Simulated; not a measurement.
## Lattice dynamics of ZrRh (Pm-3m)

Aim: the vibrations of ZrRh (Pm-3m), their spectra, and whether the structure is stable.

Program: an electronic-structure code. Level of theory: DFT PBEsol, scalar-relativistic, plane waves, PAW; PAW set soft_1. Results are calculated unless marked as measured.

## 1. Starting point

The structure is cubic, space group Pm-3m (No. 221). The conventional cell has a = 3.255 Å, b = 3.255 Å, c = 3.255 Å, α = 90.00°, β = 90.00°, γ = 90.00°. Nearest to Zr lie 8 Rh at 2.82 Å. Nearest to Rh lie 8 Zr at 2.82 Å. Farther neighbours are not listed.

## 2. Relaxation

Harmonic phonons are second derivatives at a point where the forces vanish, and they are wanted at zero stress, so atoms and cell are relaxed first.

input.yaml reads:

```yaml
crystal:
  lattice:
    - [3.255, 0.0, 0.0]
    - [0.0, 3.255, 0.0]
    - [0.0, 0.0, 3.255]
  atoms:
    - { symbol: Zr, position: [0.5, 0.5, 0.5] }
    - { symbol: Rh, position: [0.0, 0.0, 0.0] }
kpoints:
  mp_grid: { grid: [14, 14, 14] }
hamiltonian:
  xc: pbesol
  pseudopotentials: { kind: paw, paw: { folder: soft_1 }, xc_functional: pbe }
scf:
  occupations: { method: gaussian, width: 0.1 }
output:
  forces: true
  stress: true
  eigenvalues: true
relax:
  adjacent_minimum: "off"
  f_tol: 0.005
  max_steps: 80
  cell: { stress_tol: 0.05 }
```

Command:

```
dft run input.yaml --threads 4 --pin off --max-ram 10240MiB --backend cpu --events-out ev --progress --plain --runs-dir out
```

Numbers of over 12 decimals in the logs are rounded to 6 here.

Log:

```text
Engine: dft, aarch64-unknown-linux-gnu
Pseudopotentials: kind: paw
Pseudopotential: Zr, paw, valence charge 12, recommended cutoff 420 eV (normal), soft_1/Zr.paw
Pseudopotential: Rh, paw, valence charge 17, recommended cutoff 420 eV (normal), soft_1/Rh.paw
Functional definition: PBEsol
  exchange = pbesol_x
  correlation = pbesol_c
Crystal: 2 atoms, lattice volume = 34.487 Å³
Basis set: ecut = 420 eV, 691 PW (Γ), exchange–correlation on 48×48×48 points (8 copies of the dense FFT grid, shifted against one another)
Bands: 19, of which v1, the nominal top of the filled ones, is band 15 counted from 1 (14 counted from 0)
Symmetry: 48 space group operations
Space group: Pm-3m (ITA 221), of the structure as read, at distance tolerance 3.3e-5 Å
k-points: 120 of 2744
Non-local potential: Zr, projectors of the file, l = 0: 3, l = 1: 2, l = 2: 2, l = 3: 1
Non-local potential: Rh, projectors of the file, l = 0: 3, l = 1: 2, l = 2: 2, l = 3: 1
PAW form: soft (Blöchl's): semilocal exchange-correlation on the pseudo side does not see the compensation charge
PAW frozen core: Zr, regenerated for the run's functional, and the local potential with it (the file was generated under x = pbe(κ = 0.804, μ = 0.219515), c = pbe(β = 0.066725))
PAW frozen core: Rh, regenerated for the run's functional, and the local potential with it (the file was generated under x = pbe(κ = 0.804, μ = 0.219515), c = pbe(β = 0.066725))
PAW one-centre angular grid: Zr, 590 points (default); XC on 64 Gauss nodes
PAW one-centre angular grid: Rh, 590 points (default); XC on 64 Gauss nodes
Initial density: superposition of atomic densities (chi_scale 0.1, normalization cell, long waves kept (reshape's long-wave potential 0.00 eV rms))
Initial wavefunctions: pseudopotential atomic-orbital guess
Functional: x = pbesol(κ = 0.804, μ = 0.123457), c = pbesol(β = 0.046)
SCF iter   1: F=—  HF=-10474.910600 eV  |F-HF|=—  |Δ(HF+E_count)|=         —  Δρ=3.14e-1  dr2=5.79e1  ethr=3.10e-3  ⟨swp⟩=4.1  Hψ=9085  notcnv=0
preconditioner: auto → none  [metal: Δε(μ)=0.012 eV  Ē_g=4.863 eV  σ=0.100 eV  W_gap=0.07  n_scr=6 (ndim 8)  ℏωp=22.8 eV  f_vac=0.000  D(μ)=2.57/eV (n_scr^D=26)  sad-step TF]
SCF iter   2: F=—  HF=-10471.688215 eV  |F-HF|=—  |Δ(HF+E_count)|=    3.22e0  Δρ=2.20e-1  dr2=3.06e1  ethr=3.10e-3  ⟨swp⟩=2.1  Hψ=5240  notcnv=0  defer=48
SCF iter   3: F=—  HF=-10468.967668 eV  |F-HF|=—  |Δ(HF+E_count)|=    2.72e0  Δρ=3.49e-2  dr2=1.28e-1  ethr=3.10e-3  ⟨swp⟩=3.7  Hψ=5099  notcnv=0  defer=43
SCF iter   4: F=—  HF=-10468.948732 eV  |F-HF|=—  |Δ(HF+E_count)|=   1.89e-2  Δρ=6.29e-3  dr2=1.07e-2  ethr=4.40e-4  ⟨swp⟩=2.3  Hψ=3737  notcnv=0  defer=32
SCF iter   5: F=—  HF=-10468.947305 eV  |F-HF|=—  |Δ(HF+E_count)|=   1.43e-3  Δρ=2.72e-3  dr2=2.79e-3  ethr=3.67e-5  ⟨swp⟩=2.3  Hψ=3639  notcnv=0  defer=32
SCF iter   6: F=—  HF=-10468.946947 eV  |F-HF|=—  |Δ(HF+E_count)|=   3.58e-4  Δρ=4.63e-4  dr2=1.28e-4  ethr=9.61e-6  ⟨swp⟩=1.4  Hψ=2383  notcnv=0  defer=32
SCF iter   7: F=—  HF=-10468.946931 eV  |F-HF|=—  |Δ(HF+E_count)|=   1.61e-5  Δρ=6.88e-5  dr2=1.14e-6  ethr=4.41e-7  ⟨swp⟩=2.1  Hψ=2958  notcnv=0  defer=32
SCF iter   8: F=—  HF=-10468.946933 eV  |F-HF|=—  |Δ(HF+E_count)|=   2.38e-6  Δρ=1.47e-5  dr2=1.12e-7  ethr=3.45e-10  ⟨swp⟩=6.5  Hψ=10568  notcnv=0
SCF iter   9: F=-10468.946933 eV  HF=-10468.946933 eV  |F-HF|=1.46e-10  |Δ(HF+E_count)|=   1.35e-8  Δρ=9.54e-7  dr2=2.24e-10  ethr=3.45e-10  ⟨swp⟩=3.8  Hψ=6591  notcnv=0
SCF 1 converged in 9 iterations: F = -10468.946933 eV  dr2 = 2.24e-10
  greatest PAW one-centre occupation: 0.999 electrons in one spin orbital (limit 2), on the Rh atom at site 1 (counted from 0), in its partial waves of l = 0
relax step   1: F+E_penalty+E_count = -10468.94693329 eV  Δ(F+E_penalty+E_count) = +0.000e0 eV  max|allowed force component| = 5.601e-29 eV/Å  Δτ_max = 0.0000 Å  P = -0.191 GPa  Ω = 34.487 Å³  (9 SCF iters, dr2 threshold 1.00e-7 eV, accepted)
Crystal: 2 atoms, lattice volume = 34.369 Å³
Initial density: handed on by an earlier stage of this run
Initial wavefunctions: those handed on with the density
iter 1 solved again at ethr=2.19e-6 eV; its pass at ethr=3.10e-3 eV (dr2=6.35e-4 eV) is discarded
SCF iter   1: F=—  HF=-10468.946951 eV  |F-HF|=—  |Δ(HF+E_count)|=         —  Δρ=1.02e-3  dr2=6.65e-4  ethr=2.19e-6  ⟨swp⟩=1.0  Hψ=9657  notcnv=0
preconditioner: auto → none  [metal: Δε(μ)=0.013 eV  Ē_g=12.911 eV  σ=0.100 eV  W_gap=0.07  n_scr=6 (ndim 8)  ℏωp=27.6 eV  f_vac=0.000  D(μ)=2.55/eV (n_scr^D=26)]
SCF iter   2: F=—  HF=-10468.946883 eV  |F-HF|=—  |Δ(HF+E_count)|=   6.76e-5  Δρ=3.48e-4  dr2=8.67e-5  ethr=2.19e-6  ⟨swp⟩=1.0  Hψ=2280  notcnv=0
SCF iter   3: F=—  HF=-10468.946871 eV  |F-HF|=—  |Δ(HF+E_count)|=   1.17e-5  Δρ=7.89e-5  dr2=3.03e-6  ethr=2.99e-7  ⟨swp⟩=1.3  Hψ=2365  notcnv=0
iter 4 did not close the SCF: its close was put off for the readings that it lacked (scf_convergence_deferred on its scf_iter line)
SCF iter   4: F=-10468.946871 eV  HF=-10468.946871 eV  |F-HF|=2.42e-9  |Δ(HF+E_count)|=   2.59e-7  Δρ=1.55e-5  dr2=3.74e-8  ethr=1.04e-8  ⟨swp⟩=1.8  Hψ=2535  notcnv=0
iter 5 did not close the SCF: its close was put off for the readings that it lacked (scf_convergence_deferred on its scf_iter line)
SCF iter   5: F=-10468.946871 eV  HF=-10468.946871 eV  |F-HF|=7.28e-11  |Δ(HF+E_count)|=   5.55e-9  Δρ=1.28e-6  dr2=2.99e-10  ethr=1.29e-10  ⟨swp⟩=2.2  Hψ=3801  notcnv=0
SCF iter   6: F=-10468.946871 eV  HF=-10468.946871 eV  |F-HF|=3.64e-12  |Δ(HF+E_count)|=  1.09e-11  Δρ=2.49e-7  dr2=1.14e-11  ethr=1.03e-12  ⟨swp⟩=1.0  Hψ=6697  notcnv=0
SCF 2 converged in 6 iterations: F = -10468.946871 eV  dr2 = 1.14e-11
relax step   2: F+E_penalty+E_count = -10468.94687109 eV  Δ(F+E_penalty+E_count) = +6.220e-5 eV  max|allowed force component| = 4.207e-30 eV/Å  Δτ_max = 0.0000 Å  P = +0.426 GPa  Ω = 34.369 Å³  energy of the carried Pulay correction = +2.382e-5 eV  (6 SCF iters, dr2 threshold 9.09e-8 eV, rejected (line search))
Crystal: 2 atoms, lattice volume = 34.450 Å³
iter 1 solved again at ethr=1.03e-6 eV; its pass at ethr=3.10e-3 eV (dr2=3.00e-4 eV) is discarded
SCF iter   1: F=—  HF=-10468.946999 eV  |F-HF|=—  |Δ(HF+E_count)|=         —  Δρ=7.03e-4  dr2=3.19e-4  ethr=1.03e-6  ⟨swp⟩=1.0  Hψ=9649  notcnv=0
preconditioner: auto → none  [metal: Δε(μ)=0.012 eV  Ē_g=12.904 eV  σ=0.100 eV  W_gap=0.07  n_scr=6 (ndim 8)  ℏωp=27.6 eV  f_vac=0.000  D(μ)=2.58/eV (n_scr^D=26)]
SCF iter   2: F=—  HF=-10468.946967 eV  |F-HF|=—  |Δ(HF+E_count)|=   3.15e-5  Δρ=2.40e-4  dr2=4.13e-5  ethr=1.03e-6  ⟨swp⟩=1.0  Hψ=2280  notcnv=0
SCF iter   3: F=—  HF=-10468.946963 eV  |F-HF|=—  |Δ(HF+E_count)|=   4.18e-6  Δρ=5.45e-5  dr2=1.45e-6  ethr=1.43e-7  ⟨swp⟩=1.3  Hψ=2366  notcnv=0
SCF iter   4: F=—  HF=-10468.946963 eV  |F-HF|=—  |Δ(HF+E_count)|=   6.09e-7  Δρ=1.08e-5  dr2=1.83e-8  ethr=4.99e-9  ⟨swp⟩=1.8  Hψ=2568  notcnv=0
SCF iter   5: F=—  HF=-10468.946963 eV  |F-HF|=—  |Δ(HF+E_count)|=   2.24e-9  Δρ=8.99e-7  dr2=1.44e-10  ethr=6.30e-11  ⟨swp⟩=2.2  Hψ=3775  notcnv=0
SCF iter   6: F=-10468.946963 eV  HF=-10468.946963 eV  |F-HF|=3.64e-12  |Δ(HF+E_count)|=  1.46e-11  Δρ=1.76e-7  dr2=5.82e-12  ethr=1.00e-12  ⟨swp⟩=5.1  Hψ=9737  notcnv=0
SCF 3 converged in 6 iterations: F = -10468.946963 eV  dr2 = 5.82e-12
relax step   3: F+E_penalty+E_count = -10468.94696253 eV  Δ(F+E_penalty+E_count) = -2.924e-5 eV  max|allowed force component| = 2.761e-30 eV/Å  Δτ_max = 0.0000 Å  P = -0.001 GPa  Ω = 34.450 Å³  energy of the carried Pulay correction = +7.371e-6 eV  (6 SCF iters, accepted)
Initial wavefunctions: pseudopotential atomic-orbital guess (no wavefunctions were taken with the density)
iter 1 solved again at ethr=4.99e-8 eV; its pass at ethr=3.10e-3 eV (dr2=1.45e-5 eV) is discarded
SCF iter   1: F=—  HF=-10468.946952 eV  |F-HF|=—  |Δ(HF+E_count)|=         —  Δρ=1.55e-6  dr2=2.26e-10  ethr=4.99e-8  ⟨swp⟩=3.0  Hψ=15999  notcnv=0
eigensolver tolerance schedule: the retry pair's looser diagonalisation over-reported the residual by 64084.06 of it (diagonalisation noise at an unbounded share of the residual, at the tolerance the schedule requests for it); recorded, not acted on — ethr = c·dr2/N_el stays at c = 1.0e-1
preconditioner: auto → none  [metal: Δε(μ)=0.013 eV  Ē_g=12.903 eV  σ=0.100 eV  W_gap=0.07  n_scr=6 (ndim 8)  ℏωp=27.6 eV  f_vac=0.000  D(μ)=2.57/eV (n_scr^D=26)]
SCF iter   2: F=—  HF=-10468.946954 eV  |F-HF|=—  |Δ(HF+E_count)|=   1.75e-6  Δρ=7.58e-7  dr2=5.61e-11  ethr=1.00e-12  ⟨swp⟩=3.0  Hψ=5051  notcnv=0
iter 3 did not close the SCF: its close was put off for the readings that it lacked (scf_convergence_deferred on its scf_iter line)
SCF iter   3: F=-10468.946954 eV  HF=-10468.946954 eV  |F-HF|=3.64e-12  |Δ(HF+E_count)|=  1.64e-11  Δρ=3.50e-7  dr2=6.42e-12  ethr=1.00e-12  ⟨swp⟩=1.0  Hψ=2280  notcnv=0
iter 4 did not close the SCF: its close was put off for the readings that it lacked (scf_convergence_deferred on its scf_iter line)
SCF iter   4: F=-10468.946954 eV  HF=-10468.946954 eV  |F-HF|=3.64e-12  |Δ(HF+E_count)|=  3.64e-12  Δρ=3.89e-8  dr2=4.44e-13  ethr=1.00e-12  ⟨swp⟩=1.0  Hψ=2280  notcnv=0
iter 5 did not close the SCF: its close was put off for the readings that it lacked (scf_convergence_deferred on its scf_iter line)
SCF iter   5: F=-10468.946954 eV  HF=-10468.946954 eV  |F-HF|=0.00e0  |Δ(HF+E_count)|=  3.64e-12  Δρ=1.86e-8  dr2=1.08e-13  ethr=1.00e-12  ⟨swp⟩=1.0  Hψ=2280  notcnv=0
iter 6 did not close the SCF: its close was put off for the readings that it lacked (scf_convergence_deferred on its scf_iter line)
SCF iter   6: F=-10468.946954 eV  HF=-10468.946954 eV  |F-HF|=0.00e0  |Δ(HF+E_count)|=    0.00e0  Δρ=5.22e-9  dr2=6.31e-15  ethr=1.00e-12  ⟨swp⟩=1.0  Hψ=2280  notcnv=0
SCF iter   7: F=-10468.946954 eV  HF=-10468.946954 eV  |F-HF|=0.00e0  |Δ(HF+E_count)|=    0.00e0  Δρ=7.81e-10  dr2=1.07e-16  ethr=1.00e-12  ⟨swp⟩=2.0  Hψ=6482  notcnv=0
SCF 4 converged in 7 iterations: F = -10468.946954 eV  dr2 = 1.07e-16
relax step   4: F+E_penalty+E_count = -10468.94695393 eV  Δ(F+E_penalty+E_count) = +8.600e-6 eV  max|allowed force component| = 2.827e-30 eV/Å  Δτ_max = 0.0000 Å  P = -0.001 GPa  Ω = 34.450 Å³  stress off target by 6.89e-4 GPa  SCF on the basis re-selected at this cell (its energy is not comparable with the rows above)  (7 SCF iters)
basis re-selected at this cell: Δ(F+E_penalty+E_count) = +8.600e-6 eV, ΔP = +0.000 GPa vs the last step (what re-selecting the basis moved, of the pressure what is left beyond the Pulay correction that the steps carried, after the strain that the cell walked since its last selection, with what the two solves' SCF thresholds leave and, on support functions, any second-order correction that the steps lacked; it is no m [...]
SCF converged after 7 iterations
Free energy (F): -10468.946954 eV
Harris-Foulkes:  -10468.946954 eV  (|F-HF|=0.00e0)
Internal energy: -10468.934090 eV  (E = F + TS)
E sigma→0 (E₀):  -10468.940522 eV
Entropy (-TS):   -0.012864 eV (-6.432 meV/atom)
Fermi energy:    18.739654 eV
--- Per-component energies (eV) ---
  E_band       = -194.788101
  E_kinetic    = 856.372737
  E_local      = -2303.364630  (includes V_loc(G=0)·N_el)
  E_nonlocal   = 377.306656
  E_hartree    = 849.308469
  E_xc         = -355.536841
  E_vxc        = -436.683624  (∫ρ·V_xc dr)
  E_paw        = -6451.063139  (= ΣΔE_a)
  E_vpaw       = -387.036225  (= ΣTr[D̂ρ^β])
  E_aug_tail   = 0.000047  (compensation charges beyond the density's cutoff)
  E_ewald      = -3442.399311
  E_core_change = 0.441921  (= ΣΔE_core)
  E_smearing   = -0.012864  (= −TS)
  E_closure    = 0.000000  (closes the sum)
  Σ components = -10468.946954   (vs F -10468.946954, Δ=0.00e0)
--- Forces (eV/Å), atoms counted from 1 ---
  atom   1  Zr     0.00000000    -0.00000000    -0.00000000
  atom   2  Rh    -0.00000000     0.00000000     0.00000000
  max |Σ_I F_I| component: 5.00e-30 eV/Å
--- Stress (GPa, compression-positive) ---
       -0.000689      -0.000000       0.000000
       -0.000000      -0.000689       0.000000
        0.000000       0.000000      -0.000689
  P = ⅓ Tr σ = -0.0007 GPa (-0.007 kbar)
--- Band table (eV; the first three rows and the last of 120) ---
  k-point 0: bands = [... 11 lower, 16.3036, 16.3036, 16.3036, 19.8295, 19.8295, 23.0558, 23.0558, 23.0558]
  k-point 1: bands = [... 11 lower, 16.2942, 16.2942, 16.3271, 19.7294, 19.8686, 22.7127, 22.7127, 23.0012]
  k-point 2: bands = [... 11 lower, 16.2705, 16.2705, 16.3948, 19.4448, 19.9674, 21.9858, 21.9858, 22.8476]
  k-point 119: bands = [... 11 lower, 16.4465, 16.4465, 16.4465, 17.7427, 17.7427, 23.6624, 23.6624, 24.3636]
--- Relaxed structure (3 steps of the walk, 2 accepted, 1 SCFs on fresh bases) ---
  F+E_penalty+E_count = -10468.94695393 eV   max|allowed force component| = 2.827e-30 eV/Å   (the final SCF, on the basis selected at the relaxed cell)
  cell:  # Å, volume = 34.4503 Å³
    - [3.253850, 0, 0]
    - [0, 3.253850, 0.0]
    - [0, 0.0, 3.253850]
  atoms:
    - { symbol: Zr, position: [0.5, 0.5, 0.5] }
    - { symbol: Rh, position: [0, 0, 0] }
```

Run time: 5.1 s. Hardware: 4 threads of Arm Neoverse V1, shared host; peak memory 0.39 GiB; 19 s of CPU time.

Little changed from the start: no atom moved by 0.005 Å and no cell edge by 0.1 %.

This step gave:

```
pressure          : -6.89e-4 GPa
volume per atom   : 17.23 Å³
gap on the k-mesh : 0 eV
```

In this step the volume went from 17.24 to 17.23 Å³/atom.

## 3. Tight relaxation

Phonons need a cell at rest on their own settings, so the relaxation is repeated with tight tolerances on forces and stress on the k mesh and occupations of the first response run.

input.yaml, the sections that differ from step 2:

```yaml
crystal:
  lattice:
    - [3.2538496972, 0.0, 0.0]
    - [0.0, 3.2538496972, 0.0]
    - [0.0, 0.0, 3.2538496972]
  atoms:
    - { symbol: Zr, position: [0.5, 0.5, 0.5] }
    - { symbol: Rh, position: [0.0, 0.0, 0.0] }
kpoints:
  mp_grid: { grid: [16, 16, 16] }
scf:
  occupations: { method: methfessel_paxton, width: 0.2 }
relax:
  adjacent_minimum: "off"
  f_tol: 0.001
  max_steps: 60
  cell: { stress_tol: 0.01 }
# hamiltonian, output: as in step 2
```

Log:

```text
[...]
Crystal: 2 atoms, lattice volume = 34.450 Å³
Basis set: ecut = 420 eV, 691 PW (Γ), exchange–correlation on 48×48×48 points (8 copies of the dense FFT grid, shifted against one another)
Bands: 19, of which v1, the nominal top of the filled ones, is band 15 counted from 1 (14 counted from 0)
Symmetry: 48 space group operations
[...]
k-points: 165 of 4096
[...]
k-point 164: bands = [... 11 lower, 16.4438, 16.4438, 16.4438, 17.7456, 17.7456, 23.6558, 23.6558, 24.3634]
--- Relaxed structure (3 steps of the walk, 2 accepted, 1 SCFs on fresh bases) ---
[...]
cell:  # Å, volume = 34.4529 Å³
    - [3.253934, 0.0, 0]
    - [0.0, 3.253934, 0.0]
    - [0, 0.0, 3.253934]
  atoms:
    - { symbol: Zr, position: [0.5, 0.5, 0.5] }
    - { symbol: Rh, position: [0, 0, 0] }
[key lines of the parts left out:]
SCF converged after 7 iterations
Free energy (F): -10468.945068 eV
Fermi energy:    18.724992 eV
P = ⅓ Tr σ = -0.0000 GPa (-0.000 kbar)
```

Wall time 6.6 s (4 threads); peak memory 0.41 GiB; 25 s of CPU time.

Little changed from the start: no atom moved by 0.005 Å and no cell edge by 0.1 %.

Numbers from this step:

```
pressure : -2.27e-5 GPa
```

The forces vanish by symmetry and the pressure is 0.000 GPa, within the tolerances set. The cell now holds 17.23 Å³/atom.

## 4. Linear response at the zone centre

The zone centre comes first: it holds the modes that light can see, as far as symmetry allows. No field response is asked, since the mesh shows no gap.

input.yaml, the sections that differ from step 3:

```yaml
crystal:
  lattice:
    - [3.2539339008, 0.0, 0.0]
    - [0.0, 3.2539339008, 0.0]
    - [0.0, 0.0, 3.2539339008]
  atoms:
    - { symbol: Zr, position: [0.5, 0.5, 0.5] }
    - { symbol: Rh, position: [0.0, 0.0, 0.0] }
output:
  eigenvalues: true
phonons:
  method: dfpt
# kpoints, hamiltonian, scf: as in step 3
# relax: removed
```

Log:

```text
[...]
Crystal: 2 atoms, lattice volume = 34.453 Å³
Basis set: ecut = 420 eV, 691 PW (Γ), exchange–correlation on 48×48×48 points (8 copies of the dense FFT grid, shifted against one another)
Bands: 19, of which v1, the nominal top of the filled ones, is band 15 counted from 1 (14 counted from 0)
Symmetry: 48 space group operations
k-points: 405 of 4096 (irreducible under 8 space group operations, time reversal used)
[...]
SCF iter   1: F=—  HF=-10474.904605 eV  |F-HF|=—  |Δ(HF+E_count)|=         —  Δρ=3.15e-1  dr2=5.79e1  ethr=3.10e-3  ⟨swp⟩=4.1  Hψ=29866  notcnv=0
[...]
SCF iter  10: F=-10468.945068 eV  HF=-10468.945068 eV  |F-HF|=1.09e-11  |Δ(HF+E_count)|=  8.37e-11  S|Δr|=    0.00e0  Δρ=1.29e-7  dr2=7.61e-12  ethr=1.00e-12  ⟨swp⟩=4.0  Hψ=37930  notcnv=0
SCF 1 converged in 10 iterations: F = -10468.945068 eV  dr2 = 7.61e-12
[...]
DFPT response loops at Γ: preconditioner auto → Kerker (q_TF=auto, 2.651 Å⁻¹) (partly filled bands, converged f_vac=0.000); β = 1.00, the filter's whole step (`scf.mixing.beta` (0.50) is not read by the response loops under this deck's `scf.mixing.preconditioner`; to damp them name `kerker` or `kerker_dos`, under which they read `scf.mixing.beta`, and type it under 1.00, their step now; both keys bind the ground state too); Broyden in place of MSR1
SCF converged after 10 iterations
[...]
Free energy (F): -10468.945068 eV
[...]
Internal energy: -10468.942110 eV  (E = F + TS)
E sigma→0 (E₀):  -10468.944329 eV
Entropy (-TS):   -0.002958 eV (-1.479 meV/atom)
Fermi energy:    18.724992 eV
[...]
--- Band table (eV; the first three rows and the last of 405) ---
  k-point 0: bands = [... 11 lower, 16.3054, 16.3054, 16.3054, 19.8272, 19.8272, 23.0510, 23.0510, 23.0510]
  k-point 1: bands = [... 11 lower, 16.2982, 16.2982, 16.3235, 19.7503, 19.8574, 22.7816, 22.7816, 23.0090]
  k-point 2: bands = [... 11 lower, 16.2791, 16.2791, 16.3761, 19.5289, 19.9375, 22.1765, 22.1765, 22.8891]
  k-point 404: bands = [... 11 lower, 16.4438, 16.4438, 16.4438, 17.7456, 17.7456, 23.6558, 23.6558, 24.3634]
--- Phonons (Γ-DFPT): 2 representative perturbations + reference, on 405 of 4096 k-points (Σ response iterations 6) ---
  k mesh reduced under 8 symmetry operations, with k and −k counted as one. Each operation leaves every solved perturbation unchanged. A smaller set is not used because it would not reduce the number of displacements times k-points to solve
  ASR residual: 4.549e-5 → 0.000e0 eV/Å²; symmetrization residual: 2.911e-5 eV/Å²
  ASR residual per site (eV/Å²): 4.55e-5 3.15e-5
  Γ frequencies (cm⁻¹): 0.00 0.00 0.00 163.46 163.46 163.46
  non-analytic LO–TO correction: not included (Born effective charges unavailable; polar crystals: no LO–TO splitting at Γ)
```

Wall time 19 s (4 threads); peak memory 0.99 GiB.

The column dr2 measures how far the density is from self-consistency, as an energy; F and HF (Harris–Foulkes) agree once it is small.

This step gave:

```
sum-rule residual before enforcement                    : 4.55e-5 eV/Å²
point group                                             : m-3m
highest optical mode at the zone centre (no LO-TO term) : 163.5 cm⁻¹
lowest optical zone-centre mode                         : 163.5 cm⁻¹
```

Patterns of degenerate modes are one choice out of their space. The modes at Γ (shares of kinetic energy by element, %):

| mode | frequency (cm⁻¹) | symmetry | Zr % | Rh % |
| --- | --- | --- | --- | --- |
| 1 | 0.0 | acoustic | 47 | 53 |
| 2 | 0.0 | acoustic | 47 | 53 |
| 3 | 0.0 | acoustic | 47 | 53 |
| 4 | 163.5 | T1u | 53 | 47 |
| 5 | 163.5 | T1u | 53 | 47 |
| 6 | 163.5 | T1u | 53 | 47 |

Displacements in mode 5 (163.5 cm⁻¹), the largest set to 1:
```
Zr1  0.00  1.00  0.19
Rh2  0.00 -0.89 -0.17
```

Before it was imposed, the acoustic sum rule was missed by 4.5e-5 eV/Å². Small misses are needed for a sound result but don't prove that mesh and cutoff are converged. The lowest optical mode is real, 163 cm⁻¹.

[end of part 1 of 2]

[Logs are printed without paths, hosts, clocks, repeated set-up lines and the standing remarks that a program may print on its own settings, such as how far it seeks lower states.]

[Hosts, paths, dates, database ids (printed as entryN), source tags and the programs' standing remarks are cut or masked in the printed files.]
